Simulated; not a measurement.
# LiF (Fm-3m): Pt_Li, q = +1

Wanted: the geometry of Pt_Li at charge +1 in LiF (Fm-3m), and the states that it brings. We take a cell of 54 host atoms with 1 Li taken out and 1 Pt put in.

Program: an electronic-structure code. Level of theory: plane-wave PAW DFT, PBEsol; relaxation and single points of a defect supercell at fixed charge in a uniform background. Results are calculated unless marked as measured.

### Step 1. The structure

The cell holds 54 atoms: 26 Li, 27 F and 1 Pt. Its edges and angles: a = 8.499 Å, b = 8.499 Å, c = 8.499 Å, α = 60.0°, β = 60.0°, γ = 60.0°. It derives from LiF (space group Fm-3m). Nearest the centre at fractional (0.667, 0.667, 0.333): Pt51 at 0.00 Å, F28 at 2.00 Å, F34 at 2.00 Å, F32 at 2.00 Å, F44 at 2.00 Å, F46 at 2.00 Å, F50 at 2.00 Å, Li13 at 2.83 Å. The cell carries charge +1.

The host's dielectric constants go in as inputs: 2.09 for the electrons alone, 9.46 with the ions, from a response run on this crystal (DFPT, PBEsol) at that run's own cell.

The cell's shortest repeat is 8.5 Å.

### Step 2. Relaxation, PBEsol

Random displacements of about 0.05 Å break the site symmetry at the start, so that the relaxation can reach a distorted minimum if there is one. Forces are taken at one point at (¼, ¼, ¼). The cell holds 1 electron fewer than the neutral one, with a uniform background that keeps it neutral on the whole.

A first try with fixed occupations did not converge (164 cycles in all, 43 s). This run has a Fermi–Dirac width of 0.01 eV.

Input file qp1.relax_smeared/input.yaml:

```yaml
crystal:
  lattice:
    - [0.0, 6.00988155, 6.00988155]
    - [6.00988155, 0.0, 6.00988155]
    - [6.00988155, 6.00988155, 0.0]
  atoms:
    - { symbol: Li, position: [0.0, 0.0, 0.0] }
    - { symbol: F, position: [0.16666667, 0.16666667, 0.16666667] }
    - { symbol: Li, position: [0.0, 0.0, 0.33333333] }
    - { symbol: F, position: [0.16666667, 0.16666667, 0.5] }
    - { symbol: Li, position: [0.0, 0.0, 0.66666667] }
    - { symbol: F, position: [0.16666667, 0.16666667, 0.83333333] }
    - { symbol: Li, position: [0.0, 0.33333333, 0.0] }
    - { symbol: F, position: [0.16666667, 0.5, 0.16666667] }
    - { symbol: Li, position: [0.0, 0.33333333, 0.33333333] }
    - { symbol: F, position: [0.16666667, 0.5, 0.5] }
    - { symbol: Li, position: [0.0, 0.33333333, 0.66666667] }
    - { symbol: F, position: [0.16666667, 0.5, 0.83333333] }
    - { symbol: Li, position: [0.0, 0.66666667, 0.0] }
    - { symbol: F, position: [0.16666667, 0.83333333, 0.16666667] }
    - { symbol: Li, position: [0.0, 0.66666667, 0.33333333] }
    - { symbol: F, position: [0.16666667, 0.83333333, 0.5] }
    - { symbol: Li, position: [0.0, 0.66666667, 0.66666667] }
    - { symbol: F, position: [0.16666667, 0.83333333, 0.83333333] }
    - { symbol: Li, position: [0.33333333, 0.0, 0.0] }
    - { symbol: F, position: [0.5, 0.16666667, 0.16666667] }
    - { symbol: Li, position: [0.33333333, 0.0, 0.33333333] }
    - { symbol: F, position: [0.5, 0.16666667, 0.5] }
    - { symbol: Li, position: [0.33333333, 0.0, 0.66666667] }
    - { symbol: F, position: [0.5, 0.16666667, 0.83333333] }
    - { symbol: Li, position: [0.33333333, 0.33333333, 0.0] }
    - { symbol: F, position: [0.5, 0.5, 0.16666667] }
    - { symbol: Li, position: [0.33333333, 0.33333333, 0.33333333] }
    - { symbol: F, position: [0.5, 0.5, 0.5] }
    - { symbol: Li, position: [0.33333333, 0.33333333, 0.66666667] }
    - { symbol: F, position: [0.5, 0.5, 0.83333333] }
    - { symbol: Li, position: [0.33333333, 0.66666667, 0.0] }
    - { symbol: F, position: [0.5, 0.83333333, 0.16666667] }
    - { symbol: Li, position: [0.33333333, 0.66666667, 0.33333333] }
    - { symbol: F, position: [0.5, 0.83333333, 0.5] }
    - { symbol: Li, position: [0.33333333, 0.66666667, 0.66666667] }
    - { symbol: F, position: [0.5, 0.83333333, 0.83333333] }
    - { symbol: Li, position: [0.66666667, 0.0, 0.0] }
    - { symbol: F, position: [0.83333333, 0.16666667, 0.16666667] }
    - { symbol: Li, position: [0.66666667, 0.0, 0.33333333] }
    - { symbol: F, position: [0.83333333, 0.16666667, 0.5] }
    - { symbol: Li, position: [0.66666667, 0.0, 0.66666667] }
    - { symbol: F, position: [0.83333333, 0.16666667, 0.83333333] }
    - { symbol: Li, position: [0.66666667, 0.33333333, 0.0] }
    - { symbol: F, position: [0.83333333, 0.5, 0.16666667] }
    - { symbol: Li, position: [0.66666667, 0.33333333, 0.33333333] }
    - { symbol: F, position: [0.83333333, 0.5, 0.5] }
    - { symbol: Li, position: [0.66666667, 0.33333333, 0.66666667] }
    - { symbol: F, position: [0.83333333, 0.5, 0.83333333] }
    - { symbol: Li, position: [0.66666667, 0.66666667, 0.0] }
    - { symbol: F, position: [0.83333333, 0.83333333, 0.16666667] }
    - { symbol: Pt, position: [0.66666667, 0.66666667, 0.33333333] }
    - { symbol: F, position: [0.83333333, 0.83333333, 0.5] }
    - { symbol: Li, position: [0.66666667, 0.66666667, 0.66666667] }
    - { symbol: F, position: [0.83333333, 0.83333333, 0.83333333] }
  host:
    repeats: [3, 3, 3]
    atoms:
      - { symbol: Li, position: [0.0, 0.0, 0.0] }
      - { symbol: F, position: [0.5, 0.5, 0.5] }
total_charge: 1
basis:
  ecutwfc: 420
  xc_grid: 2
hamiltonian:
  xc: pbesol
  pseudopotentials: { kind: paw, paw: { folder: soft_1 }, xc_functional: pbe }
kpoints:
  mp_grid: { grid: [1, 1, 1], shift: [0.25, 0.25, 0.25] }
scf:
  occupations: { method: fermi_dirac, width: 0.01 }
  max_iter: 100
output:
  forces: true
  charged_corrections:
    epsilon: 2.09
    static_epsilon: 9.46
    defect_position: [0.666667, 0.666667, 0.333333]
relax:
  f_tol: 0.02
  max_steps: 80
  random_displacement: { amplitude: 0.05, seed: 7999 }
checkpoint:
  write: "../qp1.relax_smeared.run"
  compress: false
  write_wavefunctions: true
  write_every: 100000
```

Started as:

```bash
> dft run input.yaml --threads 4 --pin off --max-ram 7536MiB --backend cpu --events-out ev --progress --plain --runs-dir out
```

Numbers of over 12 decimals in the logs are rounded to 6 here.

Output:

```text
[... repeated set-up lines and file paths are left out, and long positions are rounded to six places ...]
Engine: dft, aarch64-unknown-linux-gnu
Pseudopotentials: kind: paw
Pseudopotential: Li, paw, valence charge 3, recommended cutoff 420 eV (normal), soft_1/Li.paw
Pseudopotential: F, paw, valence charge 7, recommended cutoff 420 eV (normal), soft_1/F.paw
Pseudopotential: Pt, paw, valence charge 18, recommended cutoff 420 eV (normal), soft_1/Pt.paw
Functional definition: PBEsol
  exchange = pbesol_x
  correlation = pbesol_c
Crystal: 54 atoms, lattice volume = 434.138 Å³
Basis set: ecut = 420 eV, 8441 PW (Γ), exchange–correlation on 120×120×120 points (8 copies of the dense FFT grid, shifted against one another)
Bands: 196, of which v1, the nominal top of the filled ones, is band 142 counted from 1 (141 counted from 0)
Symmetry: 1 space group operations
k-points: 1
Non-local potential: Li, projectors of the file, l = 0: 3, l = 1: 2, l = 2: 1
Non-local potential: F, projectors of the file, l = 0: 2, l = 1: 2, l = 2: 1
Non-local potential: Pt, projectors of the file, l = 0: 3, l = 1: 2, l = 2: 2, l = 3: 1
PAW form: soft (Blöchl's): semilocal exchange-correlation on the pseudo side does not see the compensation charge
PAW frozen core: F, regenerated for the run's functional, and the local potential with it (the file was generated under x = pbe(κ = 0.804, μ = 0.219515), c = pbe(β = 0.066725))
PAW frozen core: Pt, regenerated for the run's functional, and the local potential with it (the file was generated under x = pbe(κ = 0.804, μ = 0.219515), c = pbe(β = 0.066725))
PAW one-centre angular grid: Li, 110 points (default); XC on 64 Gauss nodes
PAW one-centre angular grid: F, 110 points (default); XC on 64 Gauss nodes
PAW one-centre angular grid: Pt, 590 points (default); XC on 64 Gauss nodes
Initial density: superposition of atomic densities (chi_scale 0.1, normalization cell, long waves kept (reshape's long-wave potential 0.53 eV rms))
Initial wavefunctions: pseudopotential atomic-orbital guess
Functional: x = pbesol(κ = 0.804, μ = 0.123457), c = pbesol(β = 0.046)
SCF iter   1: F=—  HF=-39359.194826 eV  |F-HF|=—  |Δ(HF+E_count)|=         —  Δρ=9.77e-2  dr2=3.97e1  ethr=3.10e-3  ⟨swp⟩=6.0  Hψ=806  notcnv=0  defer=14
preconditioner: auto → Resta (q_TF=auto, 2.542 Å⁻¹)  ε∞=2.9  [insulator: Δε(μ)=0.344 eV  Ē_g=19.117 eV  σ=0.010 eV  W_gap=1.00  n_scr=112 (ndim 8)  ℏωp=26.7 eV  f_vac=0.000  D(μ)=0.00/eV (n_scr^D=0)  ε∞_Penn≈2.9]
SCF iter   2: F=—  HF=-39353.498380 eV  |F-HF|=—  |Δ(HF+E_count)|=    5.70e0  Δρ=5.08e-2  dr2=7.40e0  ethr=3.10e-3  ⟨swp⟩=3.0  Hψ=379  notcnv=0  defer=44
SCF iter   3: F=—  HF=-39354.725548 eV  |F-HF|=—  |Δ(HF+E_count)|=    1.23e0  Δρ=4.71e-2  dr2=4.24e0  ethr=2.60e-3  ⟨swp⟩=2.0  Hψ=378  notcnv=0  defer=44
SCF iter   4: F=—  HF=-39353.822034 eV  |F-HF|=—  |Δ(HF+E_count)|=   9.04e-1  Δρ=3.08e-2  dr2=1.95e0  ethr=1.49e-3  ⟨swp⟩=2.0  Hψ=372  notcnv=0  defer=44
SCF iter   5: F=—  HF=-39354.440717 eV  |F-HF|=—  |Δ(HF+E_count)|=   6.19e-1  Δρ=4.73e-2  dr2=3.82e0  ethr=6.86e-4  ⟨swp⟩=3.0  Hψ=379  notcnv=0  defer=44
SCF iter   6: F=—  HF=-39353.758145 eV  |F-HF|=—  |Δ(HF+E_count)|=   6.83e-1  Δρ=3.71e-2  dr2=2.56e0  ethr=6.86e-4  ⟨swp⟩=2.0  Hψ=295  notcnv=0  defer=44
SCF iter   7: F=—  HF=-39353.766874 eV  |F-HF|=—  |Δ(HF+E_count)|=   8.73e-3  Δρ=2.90e-2  dr2=1.47e0  ethr=6.86e-4  ⟨swp⟩=2.0  Hψ=372  notcnv=0  defer=44
SCF iter   8: F=—  HF=-39353.625644 eV  |F-HF|=—  |Δ(HF+E_count)|=   1.41e-1  Δρ=2.59e-2  dr2=1.20e0  ethr=5.17e-4  ⟨swp⟩=1.0  Hψ=152  notcnv=0  defer=44
SCF iter   9: F=—  HF=-39353.465009 eV  |F-HF|=—  |Δ(HF+E_count)|=   1.61e-1  Δρ=1.64e-2  dr2=5.28e-1  ethr=4.23e-4  ⟨swp⟩=2.0  Hψ=154  notcnv=0  defer=44
SCF iter  10: F=—  HF=-39353.457977 eV  |F-HF|=—  |Δ(HF+E_count)|=   7.03e-3  Δρ=6.30e-3  dr2=7.66e-2  ethr=1.86e-4  ⟨swp⟩=1.0  Hψ=226  notcnv=0  defer=44
SCF iter  11: F=—  HF=-39353.460888 eV  |F-HF|=—  |Δ(HF+E_count)|=   2.91e-3  Δρ=1.08e-2  dr2=2.05e-1  ethr=2.70e-5  ⟨swp⟩=1.0  Hψ=152  notcnv=0  defer=44  recentre
SCF iter  12: F=—  HF=-39353.458038 eV  |F-HF|=—  |Δ(HF+E_count)|=   2.85e-3  Δρ=6.55e-3  dr2=7.70e-2  ethr=2.70e-5  ⟨swp⟩=1.0  Hψ=152  notcnv=0  defer=44
SCF iter  13: F=—  HF=-39353.457310 eV  |F-HF|=—  |Δ(HF+E_count)|=   7.29e-4  Δρ=4.41e-3  dr2=3.63e-2  ethr=2.70e-5  ⟨swp⟩=1.0  Hψ=152  notcnv=0  defer=44
SCF iter  14: F=—  HF=-39353.457628 eV  |F-HF|=—  |Δ(HF+E_count)|=   3.19e-4  Δρ=5.35e-3  dr2=5.39e-2  ethr=1.28e-5  ⟨swp⟩=1.0  Hψ=152  notcnv=0  defer=44
SCF iter  15: F=—  HF=-39353.456814 eV  |F-HF|=—  |Δ(HF+E_count)|=   8.15e-4  Δρ=1.64e-3  dr2=5.08e-3  ethr=1.28e-5  ⟨swp⟩=1.0  Hψ=152  notcnv=0  defer=44
SCF iter  16: F=—  HF=-39353.457137 eV  |F-HF|=—  |Δ(HF+E_count)|=   3.23e-4  Δρ=3.83e-4  dr2=2.80e-4  ethr=1.79e-6  ⟨swp⟩=1.0  Hψ=152  notcnv=0  defer=44
SCF iter  17: F=—  HF=-39353.457134 eV  |F-HF|=—  |Δ(HF+E_count)|=   3.24e-6  Δρ=1.99e-4  dr2=7.59e-5  ethr=9.85e-8  ⟨swp⟩=1.0  Hψ=152  notcnv=0  defer=44
SCF iter  18: F=-39353.457128 eV  HF=-39353.457133 eV  |F-HF|=4.77e-6  |Δ(HF+E_count)|=   1.15e-6  Δρ=5.46e-5  dr2=5.94e-6  ethr=3.52e-9  ⟨swp⟩=2.0  Hψ=353  notcnv=0
SCF 1 converged in 18 iterations: F = -39353.457128 eV  dr2 = 5.94e-6
  greatest PAW one-centre occupation: 1.000 electrons in one spin orbital (limit 2), on the Li atom at site 44 (counted from 0), in its partial waves of l = 0
relax step   1: F+E_penalty+E_count = -39353.45712777 eV  Δ(F+E_penalty+E_count) = +0.000e0 eV  max|allowed force component| = 3.805e0 eV/Å  Δτ_max = 0.0000 Å  (18 SCF iters, dr2 threshold 1.00e-5 eV, accepted)
[... the SCF cycles and remarks between the steps are left out from here to the last step ...]
relax step   2: F+E_penalty+E_count = -39355.20766827 eV  Δ(F+E_penalty+E_count) = -1.751e0 eV  max|allowed force component| = 8.899e-1 eV/Å  Δτ_max = 0.1428 Å  (16 SCF iters, dr2 threshold 1.00e-4 eV, accepted)
relax step   3: F+E_penalty+E_count = -39355.45758082 eV  Δ(F+E_penalty+E_count) = -2.499e-1 eV  max|allowed force component| = 3.329e-1 eV/Å  Δτ_max = 0.0680 Å  (16 SCF iters, dr2 threshold 4.95e-5 eV, accepted)
relax step   4: F+E_penalty+E_count = -39355.82440242 eV  Δ(F+E_penalty+E_count) = -3.668e-1 eV  max|allowed force component| = 1.055e0 eV/Å  Δτ_max = 0.2000 Å  (8 SCF iters, dr2 threshold 6.92e-6 eV, accepted)
relax step   5: F+E_penalty+E_count = -39355.93621252 eV  Δ(F+E_penalty+E_count) = -1.118e-1 eV  max|allowed force component| = 5.611e-1 eV/Å  Δτ_max = 0.2000 Å  (6 SCF iters, dr2 threshold 1.00e-4 eV, accepted)
relax step   6: F+E_penalty+E_count = -39356.10520398 eV  Δ(F+E_penalty+E_count) = -1.690e-1 eV  max|allowed force component| = 2.531e-1 eV/Å  Δτ_max = 0.1591 Å  (6 SCF iters, dr2 threshold 8.90e-5 eV, accepted)
relax step   7: F+E_penalty+E_count = -39356.11367935 eV  Δ(F+E_penalty+E_count) = -8.475e-3 eV  max|allowed force component| = 6.734e-2 eV/Å  Δτ_max = 0.0315 Å  (6 SCF iters, dr2 threshold 1.30e-5 eV, accepted)
relax step   8: F+E_penalty+E_count = -39356.11482186 eV  Δ(F+E_penalty+E_count) = -1.143e-3 eV  max|allowed force component| = 2.275e-2 eV/Å  Δτ_max = 0.0094 Å  (6 SCF iters, accepted)
SCF iter   1: F=—  HF=-39356.114413 eV  |F-HF|=—  |Δ(HF+E_count)|=         —  Δρ=4.20e-4  dr2=1.88e-4  ethr=8.80e-7  ⟨swp⟩=4.0  Hψ=437  notcnv=0  defer=48
SCF iter   2: F=—  HF=-39356.114437 eV  |F-HF|=—  |Δ(HF+E_count)|=   2.41e-5  Δρ=2.11e-4  dr2=5.26e-5  ethr=6.62e-8  ⟨swp⟩=1.0  Hψ=226  notcnv=0  defer=48
SCF iter   3: F=—  HF=-39356.114958 eV  |F-HF|=—  |Δ(HF+E_count)|=   5.21e-4  Δρ=1.47e-5  dr2=1.19e-6  ethr=1.85e-8  ⟨swp⟩=2.0  Hψ=269  notcnv=0  defer=48
SCF iter   4: F=—  HF=-39356.114958 eV  |F-HF|=—  |Δ(HF+E_count)|=   3.28e-8  Δρ=4.98e-6  dr2=1.39e-7  ethr=4.18e-10  ⟨swp⟩=2.0  Hψ=232  notcnv=0  defer=48
iter 5 did not close the SCF: its close was put off for the readings that it lacked (scf_convergence_deferred on its scf_iter line)
SCF iter   5: F=-39356.114958 eV  HF=-39356.114958 eV  |F-HF|=7.80e-9  |Δ(HF+E_count)|=   1.64e-8  Δρ=1.52e-6  dr2=1.22e-8  ethr=4.90e-11  ⟨swp⟩=2.0  Hψ=285  notcnv=0  defer=48
SCF iter   6: F=-39356.114958 eV  HF=-39356.114958 eV  |F-HF|=8.15e-10  |Δ(HF+E_count)|=   3.22e-9  Δρ=4.97e-7  dr2=1.21e-9  ethr=4.28e-12  ⟨swp⟩=1.0  Hψ=489  notcnv=0
SCF 9 converged in 6 iterations: F = -39356.114958 eV  dr2 = 1.21e-9
relax step   9: F+E_penalty+E_count = -39356.11495781 eV  Δ(F+E_penalty+E_count) = -1.359e-4 eV  max|allowed force component| = 1.072e-2 eV/Å  Δτ_max = 0.0045 Å  (6 SCF iters, accepted)
NSCF: frozen V_eff on 1 k-points
the band table was solved once a step of the walk had ended and its energy, with any forces and stress, was formed, with the checks that follow a solve (864 applications of the Hamiltonian). They found nothing against the state; [...]
SCF converged after 6 iterations
Free energy (F): -39356.114958 eV
Harris-Foulkes:  -39356.114958 eV  (|F-HF|=8.15e-10)
Internal energy: -39356.114958 eV  (E = F + TS)
E sigma→0 (E₀):  -39356.114958 eV
Fermi energy:    5.854619 eV
--- Per-component energies (eV) ---
  E_band       = -3321.841420
  E_kinetic    = 6401.831413
  E_local      = -19929.803320  (includes V_loc(G=0)·N_el)
  E_nonlocal   = 2069.655152
  E_hartree    = 7047.557989
  E_xc         = -2531.260840
  E_vxc        = -3242.420893  (∫ρ·V_xc dr)
  E_paw        = -15287.869337  (= ΣΔE_a)
  E_vpaw       = -2716.245188  (= ΣTr[D̂ρ^β])
  E_aug_tail   = 0.027452  (compensation charges beyond the density's cutoff)
  E_ewald      = -17127.686452
  E_core_change = 1.432983  (= ΣΔE_core)
  E_smearing   = -0.000000  (= −TS)
  E_closure    = 0.000000  (closes the sum)
  E_deformation_potential = 16.411055  (in the stress; not in F)
  Σ components = -39356.114958   (vs F -39356.114958, Δ=0.00e0)
--- Forces (eV/Å), atoms counted from 1 ---
  atom   1  Li    -0.00036346     0.00046939     0.00062658
  atom   2  F     -0.00009334     0.00071054     0.00019428
  [... 25 atoms left out ...]
  atom  28  F      0.00019132    -0.01005331     0.00373734
  [... 3 atoms left out ...]
  atom  32  F      0.00029185     0.00294686    -0.00996208
  [... 1 atom left out ...]
  atom  34  F     -0.00264442    -0.00085184    -0.00237865
  atom  35  Li    -0.00082530     0.00090850     0.00030880
  [... 8 atoms left out ...]
  atom  44  F      0.00371410     0.00151538     0.00288237
  [... 1 atom left out ...]
  atom  46  F     -0.00044315    -0.00371526     0.01071581
  atom  47  Li    -0.00004201     0.00333630    -0.00357876
  [... 2 atoms left out ...]
  atom  50  F     -0.00075704     0.01029891    -0.00319969
  atom  51  Pt     0.00120923     0.00013574    -0.00162011
  [... 1 atom left out ...]
  atom  53  Li     0.00245800     0.00137670    -0.00035533
  [... 1 atom left out ...]
  max |Σ_I F_I| component: 5.49e-6 eV/Å
--- Charged-cell corrections in eV (Makov–Payne, q = +1.000 e, ε = 9.460) ---
  F (periodic)     = -39356.114958  (uncorrected; the corrections below are reported, never added to it)
  E_corr1          = +0.290309  (monopole, q²α_M/2εL)
  F Makov-Payne    = -39355.824648  (F + E_corr1; no measured alignment; for a localised charge, not one spread in a band: unchecked)
  no potential alignment in this run, which stands beside a crystal: run the host's input off dft write-host-input, and read the two finished runs by dft place-levels (neither reads a slab, a wire or a sheet, whose cell leaves a vacuum)
--- Band table (eV) ---
  k-point 0: bands = ["-92.9662", "-47.6422", "-47.6351", "-46.2146", [... 188 left out ...] "19.0844", "19.2048", "19.2216", "19.2507"]
--- Relaxed structure (9 steps of the walk, 9 accepted, 0 SCFs on fresh bases) ---
  F+E_penalty+E_count = -39356.11495781 eV   max|allowed force component| = 1.072e-2 eV/Å
  atoms:
    - { symbol: Li, position: [0.001015, 0.001570, -0.001784] }
    - { symbol: F, position: [0.179284, 0.154404, 0.165048] }
    [... 25 atoms left out ...]
    - { symbol: F, position: [0.502233, 0.501124, 0.498272] }
    [... 3 atoms left out ...]
    - { symbol: F, position: [0.502251, 0.832741, 0.166627] }
    [... 1 atom left out ...]
    - { symbol: F, position: [0.461460, 0.873028, 0.538491] }
    - { symbol: Li, position: [0.322828, 0.683306, 0.676647] }
    [... 8 atoms left out ...]
    - { symbol: F, position: [0.871603, 0.461230, 0.126818] }
    [... 1 atom left out ...]
    - { symbol: F, position: [0.830918, 0.501512, 0.498709] }
    - { symbol: Li, position: [0.666566, 0.320906, 0.678909] }
    [... 2 atoms left out ...]
    - { symbol: F, position: [0.830932, 0.833175, 0.167037] }
    - { symbol: Pt, position: [0.666607, 0.667135, 0.332647] }
    [... 1 atom left out ...]
    - { symbol: Li, position: [0.650593, 0.683189, 0.676519] }
    [... 1 atom left out ...]
```

Wall time 42 s (4 threads of Arm Neoverse V1, shared host); peak memory 0.86 GiB.

The steps of the relaxation:

| step | energy less that of the first step (eV) | largest force component (eV/Å) |
| --- | --- | --- |
| 1 | 0.0000 | 3.8051 |
| 2 | -1.7505 | 0.8899 |
| 3 | -2.0005 | 0.3329 |
| 4 | -2.3673 | 1.0553 |
| 5 | -2.4791 | 0.5611 |
| 6 | -2.6481 | 0.2531 |
| 7 | -2.6566 | 0.0673 |
| 8 | -2.6577 | 0.0228 |
| 9 | -2.6578 | 0.0107 |

The atoms that moved most (Å, from the sites as typed, ahead of the random displacement, the mean shift of all atoms taken out):

| atom | dx | dy | dz | length |
| --- | --- | --- | --- | --- |
| F44 | -0.471 | -0.005 | -0.005 | 0.471 |
| F34 | 0.471 | 0.004 | 0.005 | 0.471 |
| Li7 | -0.191 | 0.000 | 0.001 | 0.191 |
| Li23 | 0.191 | -0.001 | -0.001 | 0.191 |
| Li13 | -0.161 | -0.002 | -0.035 | 0.165 |
| Li35 | 0.161 | 0.002 | 0.035 | 0.165 |
| Li9 | -0.161 | -0.035 | -0.001 | 0.165 |
| Li21 | 0.161 | 0.035 | 0.002 | 0.165 |

The largest force component ends at 0.0107 eV/Å, within the tolerance of 0.02 eV/Å. The energy fell by 2.66 eV, counted from the randomly displaced start.

Neighbours of Pt51 at the end:

| atom | distance (Å) |
| --- | --- |
| F50 | 1.985 |
| F46 | 1.986 |
| F32 | 1.986 |
| F28 | 1.986 |
| F44 | 2.474 |
| F34 | 2.474 |
| Li9 | 2.925 |
| Li13 | 2.925 |
| Li21 | 2.926 |
| Li39 | 2.926 |
| Li45 | 2.926 |
| Li53 | 2.926 |
| Li49 | 2.926 |
| Li35 | 2.926 |
| Li47 | 2.943 |
| Li37 | 2.943 |

(Part 1 of 2 ends here.)

[Logs are printed without paths, hosts, clocks, repeated set-up lines and the standing remarks that a program may print on its own settings, such as how far it seeks lower states.]

[Hosts, paths, dates, database ids (printed as entryN), source tags and the programs' standing remarks are cut or masked in the printed files.]

[A defect's name tells the site on which it was built; relaxed atoms can leave that site.]

[For some hosts the program warned that the k-mesh of the response run may be too coarse for force constants and the static dielectric constant; such warnings are not shown here.]
